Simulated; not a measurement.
# A frame of liquid ZrO2 from 3073 K (114 atoms): where an added charge goes: runs compared

Does an extra electron or hole in a frame of liquid ZrO2 from 3073 K (114 atoms) stay spread out, or do the atoms trap it?

Computed with an electronic-structure code: Kohn-Sham DFT, r2SCAN, PAW (set soft_2), plane waves.

### Step 1. The cell as built

The cell holds 114 atoms: 76 O and 38 Zr. Cell: a = 11.827 Å, b = 11.827 Å, c = 11.827 Å, α = 90.0°, β = 90.0°, γ = 90.0°. 114 atoms (76 O, 38 Zr) placed at random at 4.46 g/cm³, melted at 4500 K for 20 ps at fixed volume with the Morse and Coulomb pair potential with partial charges (Pedone, Malavasi, Menziani, Cormack and Segre, J. Phys. Chem. B 110, 11780 (2006)). Snapshot at the end of a hold of 20 ps at 3073 K and zero pressure.

Limits known from the start: The starting topology of bonds comes from the classical model, and needn't be the one that DFT or experiment would give. Sampling is at Γ alone, for a cell whose shortest periodic width is 12 Å. The liquid is relaxed first, so the results are those of a frozen frame at zero temperature.

### Step 2. The reference run

The reference is a single point at the end of the relaxation.

The charged cells start from the geometry of this run, on a uniform background, with spin and a narrow Fermi–Dirac smearing.

Its input, with most atom lines left out:

```yaml
crystal:
  lattice:
    - [11.82667, 0.0, 0.0]
    - [0.0, 11.82667, 0.0]
    - [0.0, 0.0, 11.82667]
  atoms:
    - { symbol: O, position: [0.67187, 0.6954, 0.38373] }
    - { symbol: O, position: [0.58181, 0.91504, 0.89133] }
    - { symbol: O, position: [0.15401, 0.28425, 0.0084] }
    - { symbol: O, position: [0.39323, 0.56838, 0.06309] }
    - { symbol: O, position: [0.21641, 0.16258, 0.60093] }
    - { symbol: O, position: [0.56383, 0.68919, 0.16077] }
    - { symbol: O, position: [0.76722, 0.35928, 0.82349] }
    [... atom lines 8 to 114 left out ...]
kpoints:
  mp_grid: { grid: [1, 1, 1] }
hamiltonian:
  xc: r2scan
scf:
  occupations: { method: fermi_dirac, width: 0.265 }
output:
  forces: true
  stress: true
  populations: true
  dos:
    method: { smearing: { sigma: 0.15 } }
    de: 0.1
    projected: { site_lists: { O: [O], Zr: [Zr] } }
  eigenvalues: true
  write_density: true
  write_potential: true
  volumetric_format: npy
```

```
free energy per atom   : -1779.1338 eV/atom
r.m.s. force component : 0.00809 eV/Å
pressure               : -5.961 GPa
```

Filled and empty levels are parted by 3.81 eV (at Γ alone); a semilocal functional tends to put such gaps too low. In a disordered cell it changes from sample to sample and from frame to frame.

### Step 3. The runs

Each row is one run, on 4 threads of Arm Neoverse V1, shared host. The free energy is the program's total, comparable only between runs with the same functional, potentials and atoms; between charge states it hangs on the program's zero of potential.

```
                                              run  atoms    outcome  ionic steps, all passes  free energy (eV)     time  host memory (GiB)
                        Single point at the start    114  converged                        -       -202783.217  1.8 min                5.3
                                       Relaxation    114  converged                       25       -202821.248   30 min                5.3
             Single point at the relaxed geometry    114  converged                        -       -202821.248  2.4 min                5.3
                    An extra electron, atoms held    114  converged                        -       -202810.247  8.7 min                7.8
                 An extra electron, atoms relaxed    114  converged                       14       -202810.463   54 min                7.7
An extra electron, levels at the relaxed geometry    114  converged                        -       -202810.463    7 min                7.8
          Neutral at the geometry of the electron    114  converged                        -       -202820.618  1.8 min                5.1
                        An extra hole, atoms held    114  converged                        -       -202828.307  9.8 min                7.8
```

In some runs the program notes that the stability of the SCF solution was not settled.

The surroundings of Zr78, which holds the most spin of the extra electron after relaxation, nearest first, numbered as they follow in the input and with coordinates relative to it.

```
 atom      x      y      z  distance (Å)  Löwdin charge (e)  moment (μB)
 Zr78   0.00   0.00   0.00          0.00               1.34         0.18
  O46   0.67   0.92  -1.68          2.03              -0.66         0.00
  O74  -1.92  -0.58  -0.61          2.10              -0.71         0.01
  O12  -0.38   0.96   1.84          2.11              -0.71         0.01
   O2   1.83  -0.84   0.73          2.15              -0.75         0.00
  O22   0.45  -1.81  -1.45          2.36              -0.79         0.01
  O32  -1.27   2.14  -0.30          2.51              -0.71         0.00
Zr100   0.18   2.92   1.09          3.12               1.46         0.11
  O76   2.02   2.46   0.19          3.18              -0.73         0.01
```

### Step 4. Energies and spread of the extra charge

Energies are differences within one cell and functional; the shift is the gain plus the neutral cell's energy at the new geometry, that is how much cheaper the vertical process becomes there. The spread is the participation number of the site moments (1/Σw², over the spin inside atomic spheres), with the atom that holds the largest share and the spin that the spheres hold in all.

```csv
carrier,"charged less neutral, atoms held (eV)",gain on relaxing (eV),"neutral cell at that geometry, less the reference (eV)",shift of the vertical energy (eV),"spread, atoms held","spread, relaxed"
electron,11.001,0.216,0.630,0.846,18; Zr98 13 % of 0.41 μB,4; Zr78 43 % of 0.43 μB
hole,-7.059,-,-,-,24; O69 12 % of 1.07 μB,-
```

### Step 5. What came out

The extra electron gains 0.22 eV as the atoms relax, and its spin goes from about 18 to 4 atoms: the atoms trap it, with the largest share on Zr78. The Zr78–O22 distance goes from 2.20 to 2.36 Å. With the atoms held, the spheres hold only 0.41 of the 1.00 μB, so the spread is read from a small part of the spin. With the atoms held, the spin of the extra hole spreads over about 24 atoms, 12 % of it on O69; the relaxed state was not obtained, so trapping isn't settled. Adding the two vertical energies gives 3.94 eV, against a gap of 3.81 eV in the neutral cell. The zero of the potential cancels in this sum; the excess isn't taken apart here: charging of a small cell, filling of bands on a coarse mesh and the attraction to the background can all enter.

**Limits.** Single energies of charged cells hang on the program's zero of potential. In the spin-polarised runs the search for a state of lower energy was switched off. No distortion was seeded, so a trapped state behind a barrier can't be found. Local and semilocal functionals favour spread-out charges, so trapping can be missed. The stress is far from hydrostatic: its diagonal is -8.0, -6.2, -3.6 GPa, compression counted positive. The pressure of -6.0 GPa means that a free cell would contract at this level. Charged cells carry a uniform background, with no correction for images.

The DFT runs together took 1.9 h of wall time.

[Logs are printed without paths, hosts, clocks, repeated set-up lines and the standing remarks that a program may print on its own settings, such as how far it seeks lower states.]

[Hosts, paths, dates, database ids (printed as entryN), source tags and the programs' standing remarks are cut or masked in the printed files.]
